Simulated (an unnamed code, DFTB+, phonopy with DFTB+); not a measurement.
## InAs (F-43m): cheap methods against DFT phonons

Aim: how near do cheap force models come to DFT for the phonons of InAs (F-43m)?

Calculated with the unnamed code; DFT PBEsol, scalar-relativistic, plane waves, PAW (first level).

The database entry behind the starting cell differs from later determinations by our own check (about 0.4 % short), so it need not match the best structure at ambient conditions.

### Step 1. Set-up

The structure is cubic, space group F-43m (No. 216). Conventional cell: a = 6.036 Å, b = 6.036 Å, c = 6.036 Å, α = 90.00°, β = 90.00°, γ = 90.00°. Nearest to In lie 4 As at 2.61 Å. As has 4 In at 2.61 Å nearest. Farther neighbours are not listed.

Structure file:

```cif
data_structure
_symmetry_space_group_name_H-M 'F-43m'
_symmetry_Int_Tables_number 216
_cell_length_a 6.0360
_cell_length_b 6.0360
_cell_length_c 6.0360
_cell_angle_alpha 90.000
_cell_angle_beta 90.000
_cell_angle_gamma 90.000
_cell_volume 219.91
loop_
_atom_site_label
_atom_site_type_symbol
_atom_site_symmetry_multiplicity
_atom_site_Wyckoff_symbol
_atom_site_fract_x
_atom_site_fract_y
_atom_site_fract_z
_atom_site_occupancy
In1 In 4 a 0.00000 0.00000 0.00000 1
As1 As 4 d 0.25000 0.25000 0.75000 1
```

### Step 2. A first look

A cheap run with smearing and empty bands tells whether the crystal has a gap, which sets the smearing width and the k meshes later on.

input.yaml reads:

```yaml
crystal:
  lattice:
    - [-3.018, 0.0, 3.018]
    - [0.0, 3.018, 3.018]
    - [-3.018, 3.018, 0.0]
  atoms:
    - { symbol: In, position: [0.0, 0.0, 0.0] }
    - { symbol: As, position: [0.25, 0.25, 0.25] }
kpoints:
  mp_grid: { grid: [6, 6, 6] }
hamiltonian:
  xc: pbesol
scf:
  occupations: { method: gaussian, width: 0.1 }
output:
  forces: true
  stress: true
  eigenvalues: true
```

Command:

```bash
dft run input.yaml --threads 2 --pin off --max-ram 5120MiB --backend cpu --events-out ev --progress --plain --runs-dir out
```

Numbers of over 12 decimals in the logs are rounded to 6 here.

Output:

```text
Engine: dft, x86_64-unknown-linux-gnu
Pseudopotentials: kind: paw
Pseudopotential: In, paw, valence charge 13, recommended cutoff 420 eV (normal), In.paw
Pseudopotential: As, paw, valence charge 15, recommended cutoff 420 eV (normal), As.paw
Functional definition: PBEsol
  exchange = pbesol_x
  correlation = pbesol_c
Crystal: 2 atoms, lattice volume = 54.978 Å³
Basis set: ecut = 420 eV, 1067 PW (Γ), exchange–correlation on 60×60×60 points (8 copies of the dense FFT grid, shifted against one another)
Bands: 18, of which v1, the nominal top of the filled ones, is band 14 counted from 1 (13 counted from 0)
Symmetry: 24 space group operations
Space group: F-43m (ITA 216), of the structure as read, at distance tolerance 3.8e-5 Å
k-points: 16 of 216 (time reversal used)
Non-local potential: In, projectors of the file, l = 0: 2, l = 1: 2, l = 2: 2, l = 3: 2
[...]
E_ewald      = -2527.799418
  E_core_change = 1.202331  (= ΣΔE_core)
  E_smearing   = -0.000714  (= −TS)
  E_closure    = -0.000000  (closes the sum)
  Σ components = -10338.802511   (vs F -10338.802511, Δ=0.00e0)
--- Forces (eV/Å), atoms counted from 1 ---
  atom   1  In    -0.00000000    -0.00000000     0.00000000
  atom   2  As    -0.00000000     0.00000000     0.00000000
  max |Σ_I F_I| component: 5.09e-17 eV/Å
--- Stress (GPa, compression-positive) ---
        1.576213       0.000000       0.000000
        0.000000       1.576213       0.000000
        0.000000       0.000000       1.576213
  P = ⅓ Tr σ = 1.5762 GPa (15.762 kbar)
--- Band table (eV; the first three rows and the last of 16) ---
  k-point 0: bands = [... 10 lower, -4.1389, 7.5254, 7.7896, 7.7896, 7.7896, 11.6543, 11.6543, 11.6543]
  k-point 1: bands = [... 10 lower, -3.8512, 5.2442, 7.4699, 7.4699, 8.9865, 12.0466, 12.1042, 12.1042]
  k-point 2: bands = [... 10 lower, -3.1353, 2.9958, 6.9840, 6.9840, 8.8317, 12.4654, 12.4654, 13.8611]
  k-point 15: bands = [... 10 lower, -2.0478, 1.9952, 4.9298, 4.9824, 10.7891, 11.1868, 14.1769, 14.7117]
[key lines of the parts left out:]
SCF converged after 6 iterations
Free energy (F): -10338.802511 eV
Fermi energy:    7.820042 eV
```

It took 0.4 s on 2 threads of AMD EPYC 9R45, shared host; peak memory 0.38 GiB.

Worked out from the results:

```
pressure          : 1.576 GPa
volume per atom   : 27.49 Å³
gap on the k-mesh : 0 eV
```

No gap opens on this mesh, so smearing is kept; the start stands at 1.6 GPa.

### Step 3. Relaxing the cell and atoms

Harmonic phonons need atoms free of forces, and the cell at zero pressure is wanted, so the reference level first brings cell and atoms to rest.

input.yaml, the sections that differ from step 2:

```yaml
kpoints:
  mp_grid: { grid: [10, 10, 10] }
output:
  forces: true
  stress: true
  eigenvalues: true
  write_density: true
  write_potential: true
  elf: true
  volumetric_format: npy
relax:
  adjacent_minimum: "off"
  f_tol: 0.005
  max_steps: 80
  cell: { stress_tol: 0.05 }
# crystal, hamiltonian, scf: as in step 2
```

Output:

```text
[...]
Crystal: 2 atoms, lattice volume = 54.978 Å³
Basis set: ecut = 420 eV, 1067 PW (Γ), exchange–correlation on 60×60×60 points (8 copies of the dense FFT grid, shifted against one another)
Bands: 18, of which v1, the nominal top of the filled ones, is band 14 counted from 1 (13 counted from 0)
Symmetry: 24 space group operations
[...]
k-points: 47 of 1000 (time reversal used)
[...]
SCF iter   1: F=—  HF=-10338.828626 eV  |F-HF|=—  |Δ(HF+E_count)|=         —  Δρ=4.45e-3  dr2=1.84e-2  ethr=1.77e-3  ⟨swp⟩=5.6  Hψ=4104  notcnv=0
[...]
SCF iter   6: F=-10338.821461 eV  HF=-10338.821461 eV  |F-HF|=5.00e-9  |Δ(HF+E_count)|=   5.98e-8  Δρ=2.95e-6  dr2=3.43e-9  ethr=2.37e-10  ⟨swp⟩=5.8  Hψ=4999  notcnv=0
SCF 1 converged in 6 iterations: F = -10338.821461 eV  dr2 = 3.43e-9
[...]
relax step   1: F+E_penalty+E_count = -10338.82146077 eV  Δ(F+E_penalty+E_count) = +0.000e0 eV  max|allowed force component| = 3.932e-17 eV/Å  Δτ_max = 0.0000 Å  P = +1.497 GPa  Ω = 54.978 Å³  (6 SCF iters, dr2 threshold 1.00e-7 eV, accepted)
[...]
relax step   2: F+E_penalty+E_count = -10338.82685273 eV  Δ(F+E_penalty+E_count) = -5.392e-3 eV  max|allowed force component| = 4.337e-17 eV/Å  Δτ_max = 0.0000 Å  P = -0.454 GPa  Ω = 56.858 Å³  energy of the carried Pulay correction = -3.603e-4 eV  (5 SCF iters, dr2 threshold 2.00e-7 eV, accepted)
[...]
relax step   4: F+E_penalty+E_count = -10338.82788807 eV  Δ(F+E_penalty+E_count) = -2.792e-4 eV  max|allowed force component| = 4.106e-17 eV/Å  Δτ_max = 0.0000 Å  P = -0.022 GPa  Ω = 56.409 Å³  stress off target by 2.18e-2 GPa  SCF on the basis re-selected at this cell (its energy is not comparable with the rows above)  (6 SCF iters)
basis re-selected at this cell: Δ(F+E_penalty+E_count) = -2.792e-4 eV, ΔP = -0.001 GPa vs the last step (what re-selecting the basis moved, of the pressure what is left beyond the Pulay correction that the steps carried, after the strain that the cell walked since its last selection, with what the two solves' SCF thresholds leave and, on support functions, any second-order correction that the steps lacked; it is no m [...]
SCF converged after 6 iterations
Free energy (F): -10338.827888 eV
[...]
Internal energy: -10338.827675 eV  (E = F + TS)
E sigma→0 (E₀):  -10338.827782 eV
Entropy (-TS):   -0.000213 eV (-0.106 meV/atom)
Fermi energy:    7.483640 eV
[...]
--- Stress (GPa, compression-positive) ---
       -0.021812       0.000000      -0.000000
        0.000000      -0.021812       0.000000
        0.000000       0.000000      -0.021812
  P = ⅓ Tr σ = -0.0218 GPa (-0.218 kbar)
--- Band table (eV; the first three rows and the last of 47) ---
  k-point 0: bands = [... 10 lower, -4.3224, 7.0507, 7.4408, 7.4408, 7.4408, 11.2997, 11.2997, 11.2997]
  k-point 1: bands = [... 10 lower, -4.2212, 5.8607, 7.3155, 7.3155, 8.2764, 11.3418, 11.4851, 11.4851]
  k-point 2: bands = [... 10 lower, -3.9343, 4.4268, 7.0337, 7.0337, 8.5994, 11.8581, 11.8581, 11.9326]
  k-point 46: bands = [... 10 lower, -2.3377, 1.7788, 4.5969, 4.6701, 10.9899, 11.1969, 13.0564, 13.8028]
--- Relaxed structure (3 steps of the walk, 3 accepted, 1 SCFs on fresh bases) ---
  F+E_penalty+E_count = -10338.82788807 eV   max|allowed force component| = 4.106e-17 eV/Å   (the final SCF, on the basis selected at the relaxed cell)
  cell:  # Å, volume = 56.4085 Å³
    - [-3.043955, 0, 3.043955]
    - [0, 3.043955, 3.043955]
    - [-3.043955, 3.043955, 0]
  atoms:
    - { symbol: In, position: [0, 0, 0] }
    - { symbol: As, position: [0.25, 0.25, 0.25] }
```

It took 3.4 s on 2 threads; peak memory 0.46 GiB; 6.4 s of CPU time.

Step by step:

| step | energy less that of the first step (eV) | largest force component (eV/Å) | pressure (GPa) | volume (Å³) |
| --- | --- | --- | --- | --- |
| 1 | 0.0000 | 0.0000 | 1.50 | 54.98 |
| 2 | -0.0054 | 0.0000 | -0.45 | 56.86 |
| 3 | -0.0061 | 0.0000 | -0.02 | 56.41 |
| 4* | -0.0064 | 0.0000 | -0.02 | 56.41 |

Relaxation steps marked * repeat the geometry before them on a plane-wave basis chosen anew for their cell, so energy and pressure can jump there.

The run keeps the 24 symmetry operations that it works with, so distortions that break them were not tested.

| conventional cell, symmetrised | before | after | change |
| --- | --- | --- | --- |
| a (Å) | 6.036 | 6.088 | +0.9 % |
| b (Å) | 6.036 | 6.088 | +0.9 % |
| c (Å) | 6.036 | 6.088 | +0.9 % |
| volume (Å³/atom) | 27.49 | 28.20 | +2.6 % |

The relaxed structure:

```
In As
1.0
    -3.04396    0.00000    3.04396
     0.00000    3.04396    3.04396
    -3.04396    3.04396    0.00000
In As
1 1
Direct
  0.00000 0.00000 0.00000
  0.25000 0.25000 0.25000
```

Worked out from the results:

```yaml
pressure: -0.02181 GPa
volume_per_atom: 28.20 Å³
```

### Step 4. Tight relaxation

Linear response wants forces and stress near zero, so the relaxation is tightened. Mesh or smearing change with it, which can move the cell a little.

input.yaml reads:

```yaml
crystal:
  lattice:
    - [-3.0439550841, 0.0, 3.0439550841]
    - [0.0, 3.0439550841, 3.0439550841]
    - [-3.0439550841, 3.0439550841, 0.0]
  atoms:
    - { symbol: In, position: [0.0, 0.0, 0.0] }
    - { symbol: As, position: [0.25, 0.25, 0.25] }
kpoints:
  mp_grid: { grid: [12, 12, 12] }
hamiltonian:
  xc: pbesol
scf:
  occupations: { method: methfessel_paxton, width: 0.15 }
output:
  forces: true
  stress: true
  eigenvalues: true
relax:
  adjacent_minimum: "off"
  f_tol: 0.001
  max_steps: 60
  cell: { stress_tol: 0.01 }
```

Output:

```text
[...]
Crystal: 2 atoms, lattice volume = 56.409 Å³
Basis set: ecut = 420 eV, 1067 PW (Γ), exchange–correlation on 60×60×60 points (8 copies of the dense FFT grid, shifted against one another)
Bands: 18, of which v1, the nominal top of the filled ones, is band 14 counted from 1 (13 counted from 0)
Symmetry: 24 space group operations
[...]
k-points: 72 of 1728 (time reversal used)
[...]
SCF iter   1: F=—  HF=-10338.835986 eV  |F-HF|=—  |Δ(HF+E_count)|=         —  Δρ=4.47e-3  dr2=1.97e-2  ethr=1.77e-3  ⟨swp⟩=5.1  Hψ=6133  notcnv=0
[...]
SCF iter   6: F=-10338.828402 eV  HF=-10338.828402 eV  |F-HF|=9.31e-9  |Δ(HF+E_count)|=   4.55e-8  S|Δr|=    0.00e0  Δρ=4.70e-6  dr2=8.35e-9  ethr=3.57e-10  ⟨swp⟩=5.7  Hψ=5672  notcnv=0
SCF 1 converged in 6 iterations: F = -10338.828402 eV  dr2 = 8.35e-9
[...]
relax step   1: F+E_penalty+E_count = -10338.82840188 eV  Δ(F+E_penalty+E_count) = +0.000e0 eV  max|allowed force component| = 3.816e-17 eV/Å  Δτ_max = 0.0000 Å  P = -0.026 GPa  Ω = 56.409 Å³  (6 SCF iters, dr2 threshold 1.00e-7 eV, accepted)
[...]
relax step   2: F+E_penalty+E_count = -10338.82841040 eV  Δ(F+E_penalty+E_count) = -8.515e-6 eV  max|allowed force component| = 3.686e-17 eV/Å  Δτ_max = 0.0000 Å  P = +0.010 GPa  Ω = 56.373 Å³  energy of the carried Pulay correction = +6.691e-6 eV  (4 SCF iters, dr2 threshold 1.67e-9 eV, accepted)
[...]
relax step   3: F+E_penalty+E_count = -10338.82840153 eV  Δ(F+E_penalty+E_count) = +8.871e-6 eV  max|allowed force component| = 3.701e-17 eV/Å  Δτ_max = 0.0000 Å  P = +0.010 GPa  Ω = 56.373 Å³  stress off target by 9.62e-3 GPa  SCF on the basis re-selected at this cell (its energy is not comparable with the rows above)  (5 SCF iters)
basis re-selected at this cell: Δ(F+E_penalty+E_count) = +8.871e-6 eV, ΔP = +0.000 GPa vs the last step (what re-selecting the basis moved, of the pressure what is left beyond the Pulay correction that the steps carried, after the strain that the cell walked since its last selection, with what the two solves' SCF thresholds leave and, on support functions, any second-order correction that the steps lacked; it is no m [...]
SCF converged after 5 iterations
Stability not checked: this state was not tested for a lower state beside it, because cold or Methfessel-Paxton smearing, or corrected tetrahedra, fill the levels in a way that the test cannot read (fill_not_monotonic; see scf.lower_state_search)
Free energy (F): -10338.828402 eV
[...]
Internal energy: -10338.828581 eV  (E = F + TS)
E sigma→0 (E₀):  -10338.828447 eV
Entropy (-TS):   0.000180 eV (0.090 meV/atom)
Fermi energy:    7.474575 eV
Step filling:    the computed levels leave a gap of 0.0000 eV = 0.0 smearing widths at the electron count; against every level under it full and every level over it empty, smearing changes F+E_penalty+E_count by +0.091 meV and its σ→0 estimate by +0.046 meV
[...]
--- Stress (GPa, compression-positive) ---
        0.009623       0.000000      -0.000000
        0.000000       0.009623       0.000000
        0.000000       0.000000       0.009623
  P = ⅓ Tr σ = 0.0096 GPa (0.096 kbar)
--- Band table (eV; the first three rows and the last of 72) ---
  k-point 0: bands = [... 10 lower, -4.3185, 7.0620, 7.4487, 7.4487, 7.4487, 11.3082, 11.3082, 11.3082]
  k-point 1: bands = [... 10 lower, -4.2478, 6.1060, 7.3595, 7.3595, 8.1618, 11.3225, 11.4408, 11.4408]
  k-point 2: bands = [... 10 lower, -4.0439, 4.9091, 7.1424, 7.1424, 8.5762, 11.6621, 11.7443, 11.7443]
  k-point 71: bands = [... 10 lower, -2.3265, 1.7991, 4.5485, 4.6319, 11.5481, 11.6563, 12.3253, 13.4260]
--- Relaxed structure (2 steps of the walk, 2 accepted, 1 SCFs on fresh bases) ---
[...]
cell:  # Å, volume = 56.3727 Å³
    - [-3.043310, 0, 3.043310]
    - [0, 3.043310, 3.043310]
    - [-3.043310, 3.043310, 0]
  atoms:
    - { symbol: In, position: [0, 0, 0] }
    - { symbol: As, position: [0.250000, 0.250000, 0.250000] }
```

It took 3.2 s on 2 threads; peak memory 0.45 GiB.

Little changed from the start: no atom moved by 0.005 Å and no cell edge by 0.1 %.

Worked out from the results:

| Quantity | Value |
| --- | --- |
| pressure | 0.009623 GPa |
| volume per atom | 28.19 Å³ |

The pressure is down to 0.010 GPa, small enough for phonons.

(Continued in part 2 of 3.)

[Host names and launcher messages were left out of these logs when they were recorded.]

[Logs are printed without paths, hosts, clocks, repeated set-up lines and the standing remarks that a program may print on its own settings, such as how far it seeks lower states.]

[Hosts, paths, dates, database ids (printed as entryN), source tags and the programs' standing remarks are cut or masked in the printed files.]
